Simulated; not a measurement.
# H_N (+1) in a 54-atom cell of GaN (F-43m), part 2 of 2

Aim: the structure, spin and electronic states of H_N in GaN (F-43m) with charge +1. The model is a cell of 54 host atoms with 1 N taken out and 1 H put in.

Plane-wave PAW DFT, r2SCAN; relaxation and single points of a defect supercell at fixed charge in a uniform background.

So far: The structure; Relaxation, r2SCAN.

## (3) Single point

Level of this step: plane-wave PAW DFT, r2SCAN; single point of a charged defect supercell on the structure relaxed with r2SCAN; PAW set soft_1.

This run also reports how far each state near the gap is spread, and the spin density at the nuclei.

qp1_M1.point/input.yaml

```yaml
crystal:
  checkpoint: "../qp1_M1.relax.run"
  host: checkpoint
total_charge: 1
basis:
  ecutwfc: 500
  xc_grid: 2
hamiltonian:
  xc: r2scan
  pseudopotentials: { kind: paw, paw: { folder: soft_1 } }
kpoints:
  mp_grid: { grid: [2, 2, 2], shift: [0.5, 0.5, 0.5] }
magnetization:
  spin_polarized: true
  initial_magnetization: 1
  spin_locking: { lock_magnetization: hard }
scf:
  occupations: { method: fixed }
  max_iter: 80
output:
  forces: true
  eigenvalues: true
  charged_corrections:
    epsilon: 6.0
    static_epsilon: 10.56
    defect_position: [0.416667, 0.416667, 0.416667]
  eigenstates: { localisation: true }
  populations: true
  efg: {}
checkpoint:
  read: "../qp1_M1.relax.run"
  write: "../qp1_M1.point.run"
  compress: false
  write_wavefunctions: false
  write_every: 100000
```

Run with:

```
$ dft run input.yaml --threads 4 --pin off --max-ram 15073MiB --backend cpu --events-out ev --progress --plain --runs-dir out
```

Numbers of over 12 decimals in the logs are rounded to 6 here.

The log of the run:

```text
[...]
crystal.checkpoint: the structure is that of <dir>, a `relax` run, at its step 16: its result, under r2scan at a charge of 1 e; 54 atoms read, 0 with a starting moment; crystal.structure_sha256 for this input is
[...]
Crystal: 54 atoms, lattice volume = 614.353 Å³
Basis set: ecut = 500 eV, 15593 PW (Γ), exchange–correlation on 144×144×144 points (8 copies of the dense FFT grid, shifted against one another)
Bands: 295, of which v1, the nominal top of the filled ones, is band 241 counted from 1 (240 counted from 0)
Symmetry: 1 space group operations
[...]
k-points: 4 of 8 (time reversal used)
[...]
Stability of the state it starts from, as read at its close in the collinear treatment: not read, because the mixer in use, unlike msr1, does not test its closes by its own steps (another_mixer); its run was given moments
Starting moments: Σ|m| = 1 μB on 54 of 54 sites; this step starts from the density that it was given
[...]
SCF iter   1: F=—  HF=-112400.033593 eV  |F-HF|=—  |Δ(HF+E_count)|=         —  Δρ=5.72e-7 (↑5.72e-7 ↓5.72e-7)  dr2=6.67e-9  dr2_τ=2.78e-11  dr2_m=2.78e-12  M=1.000 μB ∫|m|=1.098 μB  β_m=1.20  ethr=4.52e-12  ⟨swp⟩=3.5  Hψ=5824  notcnv=0
[...]
SCF iter   2: F=-112400.033593 eV  HF=-112400.033593 eV  |F-HF|=6.02e-9  |Δ(HF+E_count)|=   6.04e-9  Δρ=4.64e-7 (↑4.60e-7 ↓4.64e-7)  dr2=4.29e-9  dr2_τ=1.65e-11  dr2_m=3.90e-13  M=1.000 μB ∫|m|=1.098 μB  ethr=1.39e-12  ⟨swp⟩=2.0  Hψ=4316  notcnv=0
SCF 1 converged in 2 iterations: F = -112400.033593 eV  dr2 = 4.29e-9
[...]
this state was not tested for a lower state beside it, because the mixer in use, unlike msr1, does not test its closes by its own steps (another_mixer; see scf.mixing.algorithm and scf.lower_state_search)
SCF converged after 2 iterations
Magnetization: 1.0000 μB (241.0000 up, 240.0000 down)
Absolute magnetization: 1.0999 μB (∫|ρ↑−ρ↓|, with the PAW one-centre terms)
[...]
Per-site moments (μB) at R_I (Å): [(4.779105701371189e-5, 0.802375), (0.0010089, 0.801091), (0.00303595, 0.800112), [... 51 left out ...]
Free energy (F): -112400.033593 eV
[...]
Internal energy: -112400.033593 eV  (E = F + TS)
E sigma→0 (E₀):  -112400.033593 eV
Fermi energy:    10.992287 (↑ 10.992287, ↓ 9.194372) eV
[...]
--- Forces (eV/Å), atoms counted from 1 ---
  atom   1  Ga     0.00053489    -0.00136898    -0.00106286
  atom   2  N     -0.00081876     0.00111101     0.00034041
  [... 7 atoms left out ...]
  atom  10  N     -0.00081115    -0.00234538    -0.00097803
  [... 13 atoms left out ...]
  atom  24  N      0.00000627     0.00235389    -0.00079385
  [... 2 atoms left out ...]
  atom  27  Ga    -0.00818424    -0.00790740    -0.01069705
  atom  28  H     -0.00197417     0.00139424     0.00168845
  atom  29  Ga     0.00314321     0.00868787    -0.00729649
  atom  30  N      0.00147078     0.00189361    -0.00057489
  [... 1 atom left out ...]
  atom  32  N     -0.00066925    -0.00132156     0.00248695
  atom  33  Ga     0.00391305    -0.00800496     0.00867616
  [... 11 atoms left out ...]
  atom  45  Ga    -0.00796531     0.00533077     0.00517217
  atom  46  N     -0.00193764     0.00015931     0.00116181
  [... 8 atoms left out ...]
  max |Σ_I F_I| component: 1.58e-3 eV/Å
--- PAW observables at the nuclei: V_zz in 10²¹ V/m², potentials from the cell's mean, atoms counted from 1 ---
  [... 18 lines on atoms farther from the defect left out ...]
  atom  10  N  V_zz =    +1.630195   η = 0.2719   by run symmetry: allowed
            electrostatic potential = -517.538810 V   contact ρ = 1412.685374 e/Å³   contact ρ_s (e/Å³): all electrons +0.128399, valence +0.129180
  [... 26 lines on atoms farther from the defect left out ...]
  atom  24  N  V_zz =    +1.454179   η = 0.4555   by run symmetry: allowed
[...]
atom  27  Ga V_zz =   +13.225464   η = 0.3038   by run symmetry: allowed
[...]
atom  28  H  V_zz =    +0.988502   η = 0.0355   by run symmetry: allowed
[...]
atom  29  Ga V_zz =   +13.293160   η = 0.2108   by run symmetry: allowed
[...]
atom  30  N  V_zz =    -0.512207   η = 0.7521   by run symmetry: allowed
[...]
atom  32  N  V_zz =    +1.454041   η = 0.4564   by run symmetry: allowed
[...]
atom  33  Ga V_zz =   +13.280058   η = 0.2103   by run symmetry: allowed
[...]
atom  45  Ga V_zz =   +13.232891   η = 0.3050   by run symmetry: allowed
[...]
atom  46  N  V_zz =    +1.644728   η = 0.2606   by run symmetry: allowed
[...]
--- Charged-cell corrections in eV (Makov–Payne, q = +1.000 e, ε = 6.000 of the electrons, 10.560 with the ions) ---
[...]
E_corr1          = +0.407697  (monopole, q²α_M/2εL)
  F Makov-Payne    = n/a  (the rows are of the electrons' constant alone; dft place-levels tells what screens the charge)
[...]
--- Band table (eV; the first three rows and the last of 8) ---
[...]
[... further k-points left out ...]
--- Löwdin populations: 54 sites ---
  site symbol       q [e]    m [muB]
     0     Ga     12.1502     0.0002
     1      N      5.7962     0.0011
  [... 7 atoms left out ...]
     9      N      5.7787     0.0040
  [... 13 atoms left out ...]
    23      N      5.7835     0.0024
  [... 2 atoms left out ...]
    26     Ga     12.3051     0.2629
    27      H      1.1245     0.0463
    28     Ga     12.2191     0.0238
    29      N      5.7944     0.0183
  [... 1 atom left out ...]
    31      N      5.7834     0.0024
    32     Ga     12.2191     0.0239
  [... 11 atoms left out ...]
    44     Ga     12.3058     0.2652
    45      N      5.7787     0.0048
  [... 8 atoms left out ...]
  spilling = 0.001637 (of n_electrons = 481.000000)
```

Elapsed: 1.8 min, on 4 threads of Arm Neoverse V1, shared host; peak memory 4.7 GiB.

States next to the filling edge at the first k-point, on the run's own zero (eigenstates.tsv). The participation number counts the atoms that a state is spread over, of 54; bands count from 0.

```
spin  band  energy (eV)  occupation  participation  largest share on  share
down   234        8.546        1.00           33.0               N40   0.04
down   235        8.570        1.00           33.1               N54   0.06
down   236        8.739        1.00           33.0               N54   0.05
down   237        8.752        1.00           33.9               N18   0.05
down   238        9.192        1.00           28.8               N14   0.05
down   239        9.194        1.00           29.8                N6   0.05
down   240       11.848        0.00           18.8              Ga27   0.15
down   241       12.545        0.00           29.5              Ga45   0.10
down   242       12.987        0.00           10.3               H28   0.18
down   243       13.147        0.00           15.5              Ga45   0.17
down   244       13.978        0.00           50.1              Ga45   0.03
  up   235        8.556        1.00           31.9               N54   0.07
  up   236        8.719        1.00           33.1               N50   0.05
  up   237        8.733        1.00           33.6               N18   0.05
  up   238        9.173        1.00           29.1                N6   0.05
  up   239        9.178        1.00           28.5                N6   0.05
  up   240       10.992        1.00           10.4              Ga27   0.19
  up   241       12.269        0.00           41.0              Ga45   0.08
  up   242       12.844        0.00           17.1              Ga45   0.15
  up   243       12.920        0.00           10.4               H28   0.18
  up   244       13.920        0.00           49.7              Ga45   0.03
  up   245       14.026        0.00           48.7              Ga19   0.03
```

Under r2SCAN at the first k-point of a 2×2×2 shifted mesh, the highest filled state is spin up, spread over 10 of 54 atoms, and the lowest empty one, 0.86 eV above it, is spin down, spread over 19 of 54 atoms.

Löwdin populations of the atoms near the centre, and their excess over far atoms of the same element, which can also hold differences between inequivalent host sites (the log counts sites from 0):

```
atom  distance from the centre (Å)  electrons  excess
 H28                          0.70      1.125       -
Ga27                          2.03     12.305   0.155
Ga45                          2.03     12.306   0.155
Ga29                          2.08     12.219   0.069
Ga33                          2.09     12.219   0.069
 N10                          3.12      5.779  -0.018
 N46                          3.12      5.779  -0.018
 N24                          3.14      5.783  -0.014
```

The largest moments in the atoms' spheres: H28 0.06, N26 0.05, N22 0.05, N44 0.05, N40 0.05, Ga45 0.04 μB.

Contact couplings A = (2/3) μ0 ge μB gN μN ρs / (2S h), for each element's most abundant magnetic isotope:

```
atom  isotope  distance from the centre (Å)  contact spin density (e/Å³)  A (MHz)
Ga27     69Ga                          2.03                         5.30    845.6
Ga45     69Ga                          2.03                         5.26    838.1
 H28       1H                          0.70                        0.211    139.8
Ga33     69Ga                          2.09                        0.760    121.2
Ga29     69Ga                          2.08                        0.759    121.1
 Ga7     69Ga                          4.90                        0.433     69.1
 Ga3     69Ga                          4.90                        0.433     69.0
Ga21     69Ga                          4.90                        0.408     65.1
Ga25     69Ga                          4.90                        0.408     65.1
 Ga9     69Ga                          4.90                        0.372     59.2
```

From the caveats of place-levels on the r2SCAN run of this state at a 2×2×2 shifted mesh, each cut to its opening words:

- charge +1 (1 μB): its alignment with the host at atomic sites is doubtful: the mean over the far sites moves by -0.1388 eV from their farther parts to their nearer, more than [...]
- charge +1 (1 μB): flagged: stability check not made

## (4) Outcome

* charge: +1
* total moment: 1.00 μB, locked in the input
* energy gained in the first finished relaxation of this state as set up: 1.77 eV, from the randomly displaced start
* largest displacement from the ideal sites: 0.69 Å
* neighbours of H28: Ga 1.75, Ga 1.76, Ga 2.52, Ga 2.52, N 2.76, N 2.76, N 2.76, N 2.76 Å
* move of H28 off its site: 0.69 Å
* highest filled state at the first k-point: spin up, spread over 10 of 54 atoms
* lowest empty state at the first k-point: 0.86 eV above it, spin down, spread over 19 of 54 atoms
* largest contact hyperfine coupling: 846 MHz (69Ga, Ga27)

At charge +1 the cell relaxes by 1.77 eV from its start (a figure that depends in part on that start) in its first finished relaxation; after the last one (r2SCAN) atoms stand up to 0.69 Å from the ideal sites; at the first k-point the highest filled state is spread over 10 of 54 atoms and the lowest empty one lies 0.86 eV above it. place-levels (r2SCAN) holds charge +1 at 1 μB, and puts (+2/+1) at 1.78 eV (no change of the lowest state) and (+1/0) at 1.51 eV (no change of the lowest state) above the valence top, with a gap of 2.17 eV. The energy fell by 1.769 eV from the randomly displaced start; against the sites as typed, H28 ends farthest off, by 0.69 Å, once the mean shift is taken out. H28 ends 0.70 Å from where it was put, so the defect's name tells the start alone. Against a neutral run at the same places, place-levels reads the difference in charge as narrow (1.29 Å where it is widest against the cell, wide from 1.35 Å); the carrier so read can be that of either run. What this leaves open: r2SCAN makes the gap too small and tends to spread out bound carriers.

[Logs are printed without paths, hosts, clocks, repeated set-up lines and the standing remarks that a program may print on its own settings, such as how far it seeks lower states.]

[Hosts, paths, dates, database ids (printed as entryN), source tags and the programs' standing remarks are cut or masked in the printed files.]

[A defect's name tells the site on which it was built; relaxed atoms can leave that site.]

[For some hosts the program warned that the k-mesh of the response run may be too coarse for force constants and the static dielectric constant; such warnings are not shown here.]
